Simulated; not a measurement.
**EuAs: which magnetic order is lowest**

Does EuAs prefer parallel or opposed moments?

Method: LDA with U = 6 eV on Eu f; plane-wave spin-polarised DFT, collinear, default PAW files, self-consistent single point.

Most raw output is cut from this account.

In doubt: couplings from runs with rigid moments are approximate, which bears on exchange couplings and what follows from them.

**1. Set-up**

The structure is hexagonal, space group P-6m2 (No. 187). The conventional cell has a = 4.619 Å, b = 4.619 Å, c = 6.209 Å, α = 90.00°, β = 90.00°, γ = 120.00°. Nearest to Eu lie 6 As at 3.10 Å. Nearest to Eu lie 6 As at 3.07 Å. Nearest to As lie 1 As at 3.06 Å and 6 Eu at 3.07 to 3.10 Å. Farther neighbours are not listed.

**2. Start 1: ferro ++**

The first start has every moment pointing the same way.

The input, input.yaml:

```yaml
crystal:
  lattice:
    - [4.6189257799, 0.0, 0.0]
    - [-2.3094628899, 4.0001070636, 0.0]
    - [0.0, 0.0, 6.209006]
  atoms:
    - { symbol: Eu, position: [0.0, 0.0, 0.5], spin: 7.0 }
    - { symbol: Eu, position: [0.33333333, 0.66666667, 0.0], spin: 7.0 }
    - { symbol: As, position: [0.66666667, 0.33333333, 0.7537] }
    - { symbol: As, position: [0.66666667, 0.33333333, 0.2463] }
magnetization:
  spin_polarized: true
kpoints:
  mp_grid: { grid: [10, 10, 6] }
hamiltonian:
  xc: lda
  hubbard:
    sites: [{ species: Eu, l: f, u_eff: 6.0 }]
    projectors: ortho-atomic
scf:
  occupations: { method: fermi_dirac, width: 0.1 }
  lower_state_search: "off"
checkpoint:
  write: ground.run
  compress: false
  write_wavefunctions: false
  write_every: 100000
```

Started as:

```sh
> dft run input.yaml --threads 4 --pin off --max-ram 8192MiB --backend cpu --events-out ev --progress --plain --runs-dir out
```

Run time: 32 s. Hardware: 4 threads of Arm Neoverse V2, shared host; peak memory 0.78 GiB.

Site moment by atom:

| atom | site moment (μB) |
| --- | --- |
| Eu1 | 6.85 |
| Eu2 | 6.84 |
| As3 | -0.08 |
| As4 | -0.08 |

The run ends ferromagnetic, with moments up to 6.85 μB.

**3. Start 2: antiferro +−**

Now an order with opposed moments, at the same cutoff and smearing.

Changes to input.yaml since step 2:

```diff
@@ -7,3 +7,3 @@
     - { symbol: Eu, position: [0.0, 0.0, 0.5], spin: 7.0 }
-    - { symbol: Eu, position: [0.33333333, 0.66666667, 0.0], spin: 7.0 }
+    - { symbol: Eu, position: [0.33333333, 0.66666667, 0.0], spin: -7.0 }
     - { symbol: As, position: [0.66666667, 0.33333333, 0.7537] }
```

Wall time 25 s (4 threads); peak memory 0.81 GiB; 98 s of CPU time.

Site moment by atom:

| atom | site moment (μB) |
| --- | --- |
| Eu1 | 6.87 |
| Eu2 | -6.85 |
| As3 | 0.00 |
| As4 | 0.00 |

The run ends antiferromagnetic, with moments up to 6.87 μB, 0.723 meV an atom above the first run in free energy.

**4. Start 3: antiferro q=(0,1/2,1/2) +−+−**

Wavevectors q are in fractions of the reciprocal vectors of the first cell as typed.

This order needs a doubled cell of 8 atoms.

input.yaml, the sections that differ from step 3:

```yaml
crystal:
  lattice:
    - [4.6189257799, 0.0, 0.0]
    - [-4.6189257798, 8.0002141272, 0.0]
    - [-2.3094628899, 4.0001070636, 6.209006]
  atoms:
    - { symbol: Eu, position: [0.0, 0.75, 0.5], spin: 7.0 }
    - { symbol: Eu, position: [0.0, 0.25, 0.5], spin: -7.0 }
    - { symbol: Eu, position: [0.33333333, 0.333333335, 0.0], spin: 7.0 }
    - { symbol: Eu, position: [0.33333333, 0.833333335, 0.0], spin: -7.0 }
    - { symbol: As, position: [0.66666667, 0.789816665, 0.7537] }
    - { symbol: As, position: [0.66666667, 0.289816665, 0.7537] }
    - { symbol: As, position: [0.66666667, 0.043516665, 0.2463] }
    - { symbol: As, position: [0.66666667, 0.543516665, 0.2463] }
kpoints:
  mp_grid: { grid: [12, 6, 12] }
# magnetization, hamiltonian, scf, checkpoint: as in step 3
```

Run time: 3.7 min. Hardware: 4 threads; peak memory 6 GiB.

Site moment by atom:

| atom | site moment (μB) |
| --- | --- |
| Eu1 | 6.87 |
| Eu2 | -6.87 |
| Eu3 | 6.86 |
| Eu4 | -6.86 |
| As5 | 0.00 |
| As6 | 0.00 |
| As7 | -0.02 |
| As8 | 0.02 |

The run ends antiferromagnetic, with moments up to 6.87 μB, 2.78 meV an atom above the first run in free energy.

**5. Start 4: antiferro q=(0,1/2,0) +−−+**

The density is converged from the given moments; the state reached depends on that start.

This order needs a doubled cell of 8 atoms.

This run holds the same structure in another cell (c 7.739 → 6.209 Å, α 53.4 → 90.0°, β 107.4 → 90.0°).

input.yaml, the sections that differ from step 4:

```yaml
crystal:
  lattice:
    - [4.6189257799, 0.0, 0.0]
    - [-4.6189257798, 8.0002141272, 0.0]
    - [0.0, 0.0, 6.209006]
  atoms:
    - { symbol: Eu, position: [0.0, 0.0, 0.5], spin: 7.0 }
    - { symbol: Eu, position: [0.0, 0.5, 0.5], spin: -7.0 }
    - { symbol: Eu, position: [0.33333333, 0.333333335, 0.0], spin: -7.0 }
    - { symbol: Eu, position: [0.33333333, 0.833333335, 0.0], spin: 7.0 }
    - { symbol: As, position: [0.66666667, 0.166666665, 0.7537] }
    - { symbol: As, position: [0.66666667, 0.666666665, 0.7537] }
    - { symbol: As, position: [0.66666667, 0.166666665, 0.2463] }
    - { symbol: As, position: [0.66666667, 0.666666665, 0.2463] }
kpoints:
  mp_grid: { grid: [10, 5, 6] }
# magnetization, hamiltonian, scf, checkpoint: as in step 4
```

Run time: 66 s. Hardware: 4 threads; peak memory 2.4 GiB; 4.3 min of CPU time.

The run ends antiferromagnetic, with moments up to 6.87 μB, 3.23 meV an atom below the first run in free energy.

**6. Run 5 (antiferro q=(0,1/2,0) +−+−)**

The cell is doubled to 8 atoms to hold this order.

Changes to input.yaml since step 5:

```diff
@@ -8,4 +8,4 @@
     - { symbol: Eu, position: [0.0, 0.5, 0.5], spin: -7.0 }
-    - { symbol: Eu, position: [0.33333333, 0.333333335, 0.0], spin: -7.0 }
-    - { symbol: Eu, position: [0.33333333, 0.833333335, 0.0], spin: 7.0 }
+    - { symbol: Eu, position: [0.33333333, 0.333333335, 0.0], spin: 7.0 }
+    - { symbol: Eu, position: [0.33333333, 0.833333335, 0.0], spin: -7.0 }
     - { symbol: As, position: [0.66666667, 0.166666665, 0.7537] }
```

Run time: 56 s. Hardware: 4 threads; peak memory 2.4 GiB; 3.7 min of CPU time.

The run ends antiferromagnetic, with moments up to 6.86 μB, 2.37 meV an atom above the first run in free energy.

**7. Energies of the orders**

Lowest of the starts tried; no proof of the ground state. Ranking, by row:

| typed order | final state | order kept | energy over the lowest (meV an atom) | energy (meV a magnetic atom) | largest moment (μB) | net moment (μB a cell) | atoms |
| --- | --- | --- | --- | --- | --- | --- | --- |
| antiferro q=(0,1/2,0) +--+ | antiferromagnetic | yes | 0 | 0 | 6.875 | 0 | 8 |
| ferro ++ | ferromagnetic | yes | 3.233 | 6.465 | 6.846 | 13.8 | 4 |
| antiferro +- | antiferromagnetic | yes | 3.956 | 7.912 | 6.867 | 0.019 | 4 |
| antiferro q=(0,1/2,0) +-+- | antiferromagnetic | yes | 5.603 | 11.21 | 6.858 | 0 | 8 |
| antiferro q=(0,1/2,1/2) +-+- | antiferromagnetic | yes | 6.015 | 12.03 | 6.868 | 0 | 8 |

**8. Do the couplings give these energies?**

Couplings from a run on the lowest state (rigid moments), the nearest shells, then any above a tenth of the largest J:

| pair | distance (Å) | mean J (meV) | range within the shell (meV) |
| --- | --- | --- | --- |
| Eu–Eu | 4.09 | 0.774 | 0.13 |
| Eu–Eu | 4.62 | -0.103 | 0.072 |
| Eu–Eu | 6.17 | -0.634 | 0 |
| Eu–Eu | 6.21 | -0.0313 | 0.029 |
| Eu–Eu | 7.71 | -0.0161 | 0.0082 |
| Eu–Eu | 7.74 | -0.0524 | 0.0065 |
| Eu–Eu | 8.00 | -0.0431 | 0.016 |
| Eu–Eu | 9.24 | -0.0300 | 0.0061 |

With E = −Σ J e·e over ordered pairs, summed pair by pair out to 11.11 Å, the orders cost (meV a magnetic atom):

| typed order | self-consistent | from the couplings |
| --- | --- | --- |
| antiferro q=(0,1/2,0) +--+ | 0.0 | 0.0 |
| ferro ++ | 6.5 | 7.5 |
| antiferro +- | 7.9 | 8.0 |
| antiferro q=(0,1/2,0) +-+- | 11.2 | 11.0 |
| antiferro q=(0,1/2,1/2) +-+- | 12.0 | 5.8 |

**9. Outcome**

```yaml
lowest_state_found: antiferromagnetic (typed antiferro q=(0,1/2,0) +−−+)
largest_site_moment_in_that_state: 6.87 μB
net_moment_a_cell_in_that_state: 0 μB
next_state: ferromagnetic, 6.47 meV a magnetic atom higher
```

What this shows: Of the runs that finished, the antiferromagnetic state from the start «antiferro q=(0,1/2,0) +−−+» lies lowest, with moments up to 6.87 μB, 6.5 meV a magnetic atom below the next, a ferromagnetic state. The moments on Eu change by no more than 1 % between the orders, so they keep their size. The couplings rank the orders otherwise than the self-consistent runs; why was not tested.

**Limits.** The k meshes of the cells are not all equivalent, which blurs small differences. Only free energies at a smearing of 0.1 eV are compared; with states at the Fermi level the differences shift at zero width. Only 5 distinct collinear end states were compared; further patterns, canted and longer-period orders are not in the ranking. The cell is a computed entry of a database, at its computed volume; whether it is the phase that this substance takes at low temperature was not checked, so the results belong to this structure alone. The program's own search for lower states was off in the run that this rests on. The 4f shell is half filled, so it carries no orbital moment to first order.

[Logs and program files are shortened in this print: banners, set-up blocks, solver, clock and traceback lines can be left out without a mark of their own.]

[Logs are printed without paths, hosts, clocks, repeated set-up lines and the standing remarks that a program may print on its own settings, such as how far it seeks lower states.]

[Hosts, paths, dates, database ids (printed as entryN), source tags and the programs' standing remarks are cut or masked in the printed files.]

[Where a cell is said to come from a database of computed structures, the database is the Materials Project.]
